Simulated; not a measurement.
## Preparing Li2S (Fm-3m) as a host crystal

Aim: the runs on the perfect crystal Li2S (Fm-3m) that a defect calculation needs first.

Program: an electronic-structure code. Level of theory: plane-wave PAW DFT, PBE; relaxation of the defect-free supercell from random displacements, a test of the host's stability. Results are calculated unless marked as measured.

## (1) The starting structure

The cell holds 48 atoms: 32 Li and 16 S. Its edges and angles: a = 9.882 Å, b = 9.882 Å, c = 9.882 Å, α = 109.5°, β = 109.5°, γ = 109.5°.

## (2) Defect free supercell relaxed from displaced atoms

The input displaces the atoms at random before the relaxation, so that it can leave a symmetric saddle if there is one.

Contents of pristine.rattled/input.yaml:

```yaml
crystal:
  lattice:
    - [-5.7053756046, 5.7053756046, 5.7053756046]
    - [5.7053756046, -5.7053756046, 5.7053756046]
    - [5.7053756046, 5.7053756046, -5.7053756046]
  atoms:
    - { symbol: Li, position: [0.0, 0.0, 0.25] }
    - { symbol: Li, position: [0.0, 0.25, 0.0] }
    - { symbol: Li, position: [0.0, 0.5, 0.75] }
    - { symbol: Li, position: [0.0, 0.75, 0.5] }
    - { symbol: Li, position: [0.25, 0.0, 0.0] }
    - { symbol: Li, position: [0.25, 0.25, 0.75] }
    - { symbol: Li, position: [0.25, 0.5, 0.5] }
    - { symbol: Li, position: [0.25, 0.75, 0.25] }
    - { symbol: Li, position: [0.5, 0.0, 0.75] }
    - { symbol: Li, position: [0.5, 0.25, 0.5] }
    - { symbol: Li, position: [0.5, 0.5, 0.25] }
    - { symbol: Li, position: [0.5, 0.75, 0.0] }
    - { symbol: Li, position: [0.75, 0.0, 0.5] }
    - { symbol: Li, position: [0.75, 0.25, 0.25] }
    - { symbol: Li, position: [0.75, 0.5, 0.0] }
    - { symbol: Li, position: [0.75, 0.75, 0.75] }
    - { symbol: Li, position: [0.0, 0.0, 0.75] }
    - { symbol: Li, position: [0.0, 0.25, 0.5] }
    - { symbol: Li, position: [0.0, 0.5, 0.25] }
    - { symbol: Li, position: [0.0, 0.75, 0.0] }
    - { symbol: Li, position: [0.25, 0.0, 0.5] }
    - { symbol: Li, position: [0.25, 0.25, 0.25] }
    - { symbol: Li, position: [0.25, 0.5, 0.0] }
    - { symbol: Li, position: [0.25, 0.75, 0.75] }
    - { symbol: Li, position: [0.5, 0.0, 0.25] }
    - { symbol: Li, position: [0.5, 0.25, 0.0] }
    - { symbol: Li, position: [0.5, 0.5, 0.75] }
    - { symbol: Li, position: [0.5, 0.75, 0.5] }
    - { symbol: Li, position: [0.75, 0.0, 0.0] }
    - { symbol: Li, position: [0.75, 0.25, 0.75] }
    - { symbol: Li, position: [0.75, 0.5, 0.5] }
    - { symbol: Li, position: [0.75, 0.75, 0.25] }
    - { symbol: S, position: [0.0, 0.0, 0.0] }
    - { symbol: S, position: [0.0, 0.25, 0.75] }
    - { symbol: S, position: [0.0, 0.5, 0.5] }
    - { symbol: S, position: [0.0, 0.75, 0.25] }
    - { symbol: S, position: [0.25, 0.0, 0.75] }
    - { symbol: S, position: [0.25, 0.25, 0.5] }
    - { symbol: S, position: [0.25, 0.5, 0.25] }
    - { symbol: S, position: [0.25, 0.75, 0.0] }
    - { symbol: S, position: [0.5, 0.0, 0.5] }
    - { symbol: S, position: [0.5, 0.25, 0.25] }
    - { symbol: S, position: [0.5, 0.5, 0.0] }
    - { symbol: S, position: [0.5, 0.75, 0.75] }
    - { symbol: S, position: [0.75, 0.0, 0.25] }
    - { symbol: S, position: [0.75, 0.25, 0.0] }
    - { symbol: S, position: [0.75, 0.5, 0.75] }
    - { symbol: S, position: [0.75, 0.75, 0.5] }
basis:
  ecutwfc: 420
  xc_grid: 2
hamiltonian:
  xc: pbe
kpoints:
  mp_grid: { grid: [1, 1, 1] }
scf:
  occupations: { method: fermi_dirac, width: 0.01 }
  max_iter: 100
  lower_state_search: "off"
output:
  forces: true
relax:
  f_tol: 0.015
  max_steps: 120
  random_displacement: { amplitude: 0.06, seed: 75 }
checkpoint:
  write: "../pristine.rattled.run"
  compress: false
  write_wavefunctions: false
  write_every: 100000
```

On the command line:

```console
$ dft run input.yaml --threads 8 --pin off --max-ram 15073MiB --backend cpu --events-out ev --progress --plain --runs-dir out
```

Numbers of over 12 decimals in the logs are rounded to 6 here.

Log:

```text
[... repeated set-up lines and file paths are left out, and long positions are rounded to six places ...]
Engine: dft, aarch64-unknown-linux-gnu
Pseudopotentials: kind: paw
Pseudopotential: Li, paw, valence charge 3, recommended cutoff 420 eV (normal), Li.paw
Pseudopotential: S, paw, valence charge 6, recommended cutoff 420 eV (normal), S.paw
Functional definition: PBE
  parameter kappa = 0.804
  parameter beta = 0.066725
  exchange = pbe_x(kappa = kappa, mu = beta*pi^2/3)
  correlation = pbe_c(beta = beta)
Crystal: 48 atoms, lattice volume = 742.870 Å³
Basis set: ecut = 420 eV, 14579 PW (Γ), exchange–correlation on 144×144×144 points (8 copies of the dense FFT grid, shifted against one another)
Bands: 144, of which v1, the nominal top of the filled ones, is band 96 counted from 1 (95 counted from 0)
Symmetry: 1 space group operations
k-points: 1
Non-local potential: Li, projectors of the file, l = 0: 3, l = 1: 2, l = 2: 1
Non-local potential: S, projectors of the file, l = 0: 2, l = 1: 2, l = 2: 2
PAW form: soft (Blöchl's): semilocal exchange-correlation on the pseudo side does not see the compensation charge
PAW one-centre angular grid: Li, 110 points (default); XC on 64 Gauss nodes
PAW one-centre angular grid: S, 110 points (default); XC on 64 Gauss nodes
Initial density: superposition of atomic densities (neutral atoms: chi_scale 0, normalization atom), corrected by the library's trained network
Initial wavefunctions: pseudopotential atomic-orbital guess
Functional: x = pbe(κ = 0.804, μ = 0.219515), c = pbe(β = 0.066725)
SCF iter   1: F=—  HF=-21047.074506 eV  |F-HF|=—  |Δ(HF+E_count)|=         —  Δρ=9.32e-4  dr2=1.34e-2  ethr=1.77e-3  ⟨swp⟩=9.0  Hψ=740  notcnv=0  defer=17
preconditioner: auto → Resta (q_TF=auto, 2.177 Å⁻¹)  ε∞=3.2  [insulator: Δε(μ)=3.320 eV  Ē_g=10.407 eV  σ=0.010 eV  W_gap=1.00  n_scr=134 (ndim 8)  ℏωp=15.4 eV  f_vac=0.002  D(μ)=0.00/eV (n_scr^D=0)  ε∞_Penn≈3.2]
SCF iter   2: F=—  HF=-21047.071600 eV  |F-HF|=—  |Δ(HF+E_count)|=   2.91e-3  Δρ=3.69e-4  dr2=1.97e-3  ethr=6.99e-6  ⟨swp⟩=2.0  Hψ=232  notcnv=0  defer=44
SCF iter   3: F=—  HF=-21047.072542 eV  |F-HF|=—  |Δ(HF+E_count)|=   9.42e-4  Δρ=1.34e-4  dr2=1.76e-4  ethr=1.03e-6  ⟨swp⟩=2.0  Hψ=167  notcnv=0  defer=44
SCF iter   4: F=—  HF=-21047.072757 eV  |F-HF|=—  |Δ(HF+E_count)|=   2.15e-4  Δρ=1.87e-5  dr2=3.77e-6  ethr=9.16e-8  ⟨swp⟩=2.0  Hψ=168  notcnv=0  defer=44
iter 5 did not close the SCF: its close was put off for the readings that it lacked (scf_convergence_deferred on its scf_iter line)
SCF iter   5: F=-21047.072768 eV  HF=-21047.072767 eV  |F-HF|=4.36e-7  |Δ(HF+E_count)|=   1.07e-5  Δρ=5.86e-6  dr2=4.12e-7  ethr=1.96e-9  ⟨swp⟩=2.0  Hψ=164  notcnv=0  defer=44
SCF iter   6: F=-21047.072768 eV  HF=-21047.072768 eV  |F-HF|=1.90e-8  |Δ(HF+E_count)|=   6.19e-7  Δρ=1.58e-6  dr2=2.25e-8  ethr=2.14e-10  ⟨swp⟩=1.0  Hψ=312  notcnv=0
SCF 1 converged in 6 iterations: F = -21047.072768 eV  dr2 = 2.25e-8
  greatest PAW one-centre occupation: 1.000 electrons in one spin orbital (limit 2), on the Li atom at site 23 (counted from 0), in its partial waves of l = 0
relax step   1: F+E_penalty+E_count = -21047.07276812 eV  Δ(F+E_penalty+E_count) = +0.000e0 eV  max|allowed force component| = 4.344e-1 eV/Å  Δτ_max = 0.0000 Å  (6 SCF iters, dr2 threshold 5.63e-6 eV, accepted)
[... the SCF cycles and remarks between the steps are left out from here to the last step ...]
relax step   2: F+E_penalty+E_count = -21047.33072160 eV  Δ(F+E_penalty+E_count) = -2.580e-1 eV  max|allowed force component| = 1.729e-1 eV/Å  Δτ_max = 0.0877 Å  (5 SCF iters, dr2 threshold 1.18e-5 eV, accepted)
relax step   3: F+E_penalty+E_count = -21047.39249548 eV  Δ(F+E_penalty+E_count) = -6.177e-2 eV  max|allowed force component| = 4.733e-3 eV/Å  Δτ_max = 0.0464 Å  (5 SCF iters, dr2 threshold 1.87e-6 eV, accepted)
iter 1 solved again at ethr=4.00e-10 eV; its pass at ethr=3.10e-3 eV (dr2=7.69e-7 eV) is discarded
SCF iter   1: F=—  HF=-21047.392229 eV  |F-HF|=—  |Δ(HF+E_count)|=         —  Δρ=1.05e-5  dr2=7.69e-7  ethr=4.00e-10  ⟨swp⟩=1.0  Hψ=396  notcnv=0  defer=44
SCF iter   2: F=—  HF=-21047.392495 eV  |F-HF|=—  |Δ(HF+E_count)|=   2.66e-4  Δρ=6.14e-6  dr2=2.64e-7  ethr=4.00e-10  ⟨swp⟩=2.0  Hψ=152  notcnv=0  defer=44
SCF iter   3: F=-21047.392496 eV  HF=-21047.392496 eV  |F-HF|=1.78e-8  |Δ(HF+E_count)|=   3.78e-7  Δρ=1.43e-6  dr2=2.24e-8  ethr=5.21e-11  ⟨swp⟩=4.0  Hψ=352  notcnv=0
SCF 4 converged in 3 iterations: F = -21047.392496 eV  dr2 = 2.24e-8
relax step   4: F+E_penalty+E_count = -21047.39249569 eV  Δ(F+E_penalty+E_count) = -2.066e-7 eV  max|allowed force component| = 4.750e-3 eV/Å  Δτ_max = 0.0000 Å  (3 SCF iters, accepted)
SCF converged after 3 iterations
Free energy (F): -21047.392496 eV
Harris-Foulkes:  -21047.392496 eV  (|F-HF|=1.78e-8)
Internal energy: -21047.392496 eV  (E = F + TS)
E sigma→0 (E₀):  -21047.392496 eV
Fermi energy:    4.033615 eV
--- Per-component energies (eV) ---
  E_band       = -2846.794446
  E_kinetic    = 2445.746583
  E_local      = -5918.830573  (includes V_loc(G=0)·N_el)
  E_nonlocal   = -610.002187
  E_hartree    = 1800.539220
  E_xc         = -1924.072322
  E_vxc        = -1876.691308  (∫ρ·V_xc dr)
  E_paw        = -10279.973702  (= ΣΔE_a)
  E_vpaw       = -488.094179  (= ΣTr[D̂ρ^β])
  E_aug_tail   = 0.000794  (compensation charges beyond the density's cutoff)
  E_ewald      = -6560.800309
  E_smearing   = -0.000000  (= −TS)
  E_closure    = -0.000000  (closes the sum)
  Σ components = -21047.392496   (vs F -21047.392496, Δ=0.00e0)
--- Forces (eV/Å), atoms counted from 1 ---
  atom   1  Li     0.00375732    -0.00126564    -0.00278967
  atom   2  Li     0.00030955     0.00237739     0.00196706
  atom   3  Li    -0.00015307     0.00122822     0.00023066
  atom   4  Li     0.00135205     0.00010610    -0.00026715
  atom   5  Li    -0.00180135     0.00022110     0.00256460
  atom   6  Li    -0.00475081    -0.00262923    -0.00281083
  atom   7  Li    -0.00274798     0.00202202    -0.00006230
  atom   8  Li    -0.00379228    -0.00150104    -0.00097747
  atom   9  Li     0.00218072    -0.00171216     0.00202738
  atom  10  Li     0.00319686     0.00257198    -0.00058935
  atom  11  Li     0.00138047     0.00052356    -0.00227649
  atom  12  Li     0.00068492     0.00272743     0.00280979
  atom  13  Li    -0.00141893    -0.00065095     0.00172344
  atom  14  Li    -0.00166069    -0.00232408    -0.00080346
  atom  15  Li     0.00051688     0.00354643     0.00020018
  atom  16  Li    -0.00194368    -0.00106302    -0.00069835
  atom  17  Li    -0.00290522     0.00229168    -0.00122591
  atom  18  Li     0.00045985    -0.00262306    -0.00295693
  atom  19  Li    -0.00263084     0.00385095    -0.00009288
  atom  20  Li     0.00019832    -0.00037974     0.00202650
  atom  21  Li    -0.00279973     0.00023844     0.00003745
  atom  22  Li     0.00000591     0.00020755    -0.00124923
  atom  23  Li    -0.00229674     0.00062002     0.00386581
  atom  24  Li    -0.00006539     0.00024158     0.00031686
  atom  25  Li     0.00017973     0.00012039     0.00145589
  atom  26  Li    -0.00002209    -0.00287200     0.00087100
  atom  27  Li     0.00073413     0.00335045     0.00102598
  atom  28  Li     0.00066440    -0.00069201    -0.00066549
  atom  29  Li    -0.00022505    -0.00208118     0.00365071
  atom  30  Li     0.00117483     0.00117831     0.00203913
  atom  31  Li     0.00235889     0.00144215     0.00020306
  atom  32  Li     0.00184220    -0.00028878    -0.00156981
  atom  33  S      0.00076348    -0.00046752    -0.00237167
  atom  34  S      0.00055883     0.00153399    -0.00162984
  atom  35  S     -0.00002728    -0.00060124    -0.00119462
  atom  36  S      0.00125329     0.00048257    -0.00107767
  atom  37  S      0.00156691     0.00070386     0.00055747
  atom  38  S      0.00012251    -0.00126829    -0.00088319
  atom  39  S      0.00079072     0.00011132     0.00046916
  atom  40  S      0.00073409    -0.00164889    -0.00225421
  atom  41  S     -0.00069895     0.00005116     0.00107476
  atom  42  S      0.00043421    -0.00140485    -0.00019021
  atom  43  S     -0.00022339    -0.00061846     0.00125131
  atom  44  S      0.00145308    -0.00166913    -0.00086486
  atom  45  S      0.00050778    -0.00107223    -0.00130998
  atom  46  S      0.00101004    -0.00054115    -0.00019726
  atom  47  S     -0.00024026    -0.00187647    -0.00040385
  atom  48  S      0.00018240    -0.00047238     0.00106617
  max |Σ_I F_I| component: 2.93e-5 eV/Å
--- Relaxed structure (4 steps of the walk, 4 accepted, 0 SCFs on fresh bases) ---
  F+E_penalty+E_count = -21047.39249569 eV   max|allowed force component| = 4.750e-3 eV/Å
  atoms:
    - { symbol: Li, position: [0.000103, -0.000355, 0.249880] }
    - { symbol: Li, position: [-0.000435, 0.249492, -0.000152] }
    - { symbol: Li, position: [-0.000267, 0.499582, 0.749853] }
    - { symbol: Li, position: [-0.000132, 0.749642, 0.499939] }
    - { symbol: Li, position: [0.249711, -0.000450, -2.868489601626223e-6] }
    - { symbol: Li, position: [0.250086, 0.249944, 0.750319] }
    - { symbol: Li, position: [0.249724, 0.499748, 0.499891] }
    - { symbol: Li, position: [0.249929, 0.749837, 0.250222] }
    - { symbol: Li, position: [0.499792, -0.000624, 0.749939] }
    - { symbol: Li, position: [0.499759, 0.249478, 0.499688] }
    - { symbol: Li, position: [0.499890, 0.499657, 0.249847] }
    - { symbol: Li, position: [0.499608, 0.749396, -0.000154] }
    - { symbol: Li, position: [0.749810, -0.000406, 0.499970] }
    - { symbol: Li, position: [0.750038, 0.249633, 0.250137] }
    - { symbol: Li, position: [0.749573, 0.499482, -0.000323] }
    - { symbol: Li, position: [0.749965, 0.749694, 0.750037] }
    - { symbol: Li, position: [-0.000162, -0.000202, 0.749938] }
    - { symbol: Li, position: [0.000113, 0.249665, 0.500034] }
    - { symbol: Li, position: [-0.000395, 0.499685, 0.249786] }
    - { symbol: Li, position: [-0.000243, 0.749440, -0.000110] }
    - { symbol: Li, position: [0.249859, -0.000178, 0.500189] }
    - { symbol: Li, position: [0.249919, 0.249786, 0.249931] }
    - { symbol: Li, position: [0.249572, 0.499575, 7.241187392449666e-5] }
    - { symbol: Li, position: [0.249808, 0.749633, 0.749998] }
    - { symbol: Li, position: [0.499850, -0.000500, 0.249910] }
    - { symbol: Li, position: [0.499917, 0.249479, 5.309992245525197e-5] }
    - { symbol: Li, position: [0.499690, 0.499533, 0.749722] }
    - { symbol: Li, position: [0.499902, 0.749532, 0.499919] }
    - { symbol: Li, position: [0.749775, -0.000582, 8.89626353929307e-5] }
    - { symbol: Li, position: [0.749634, 0.249467, 0.749827] }
    - { symbol: Li, position: [0.749773, 0.499551, 0.499802] }
    - { symbol: Li, position: [0.749949, 0.749646, 0.249879] }
    - { symbol: S, position: [-0.000105, -0.000351, -6.76863314373299e-5] }
    - { symbol: S, position: [-0.000202, 0.249663, 0.749907] }
    - { symbol: S, position: [-0.000121, 0.499672, 0.499950] }
    - { symbol: S, position: [-0.000168, 0.749627, 0.249881] }
    - { symbol: S, position: [0.249813, -0.000394, 0.749966] }
    - { symbol: S, position: [0.249933, 0.249685, 0.499969] }
    - { symbol: S, position: [0.249760, 0.499610, 0.249924] }
    - { symbol: S, position: [0.249858, 0.749612, -1.1663977169396045e-5] }
    - { symbol: S, position: [0.499790, -0.000433, 0.499976] }
    - { symbol: S, position: [0.499888, 0.249568, 0.249940] }
    - { symbol: S, position: [0.499793, 0.499577, -3.4845259413425294e-5] }
    - { symbol: S, position: [0.499865, 0.749546, 0.749954] }
    - { symbol: S, position: [0.749950, -0.000406, 0.249999] }
    - { symbol: S, position: [0.749770, 0.249507, -8.431343530945767e-5] }
    - { symbol: S, position: [0.749805, 0.499560, 0.749884] }
    - { symbol: S, position: [0.749849, 0.749596, 0.499931] }
```

Run time: 11 s. Hardware: 8 threads of Arm Neoverse N1, shared host; peak memory 0.74 GiB; 54 s of CPU time.

Relaxation path:

```csv
step,energy less that of the first step (eV),largest force component (eV/Å)
1,0.0000,0.4344
2,-0.2580,0.1729
3,-0.3197,0.0047
4,-0.3197,0.0047
```

The relaxation ends 6.7 meV an atom lower than the displaced start, with a largest force component of 0.0047 eV/Å.

## (3) Summary of results

| Property | Result |
| --- | --- |
| symmetric supercell less the displaced and relaxed one | 0.000 eV |

The energy fell by 0.320 eV from the randomly displaced start; the atoms end within 0.005 Å of the sites as typed, once the mean shift is taken out. The displaced cell ends within 0.01 eV of the symmetric one, so no lower structure shows in this supercell. All at zero temperature.

[Logs are printed without paths, hosts, clocks, repeated set-up lines and the standing remarks that a program may print on its own settings, such as how far it seeks lower states.]

[Hosts, paths, dates, database ids (printed as entryN), source tags and the programs' standing remarks are cut or masked in the printed files.]

[Runs of the host that timed out are not shown.]

[For some hosts the program warned that the k-mesh of the response run may be too coarse for force constants and the static dielectric constant; such warnings are not always shown.]
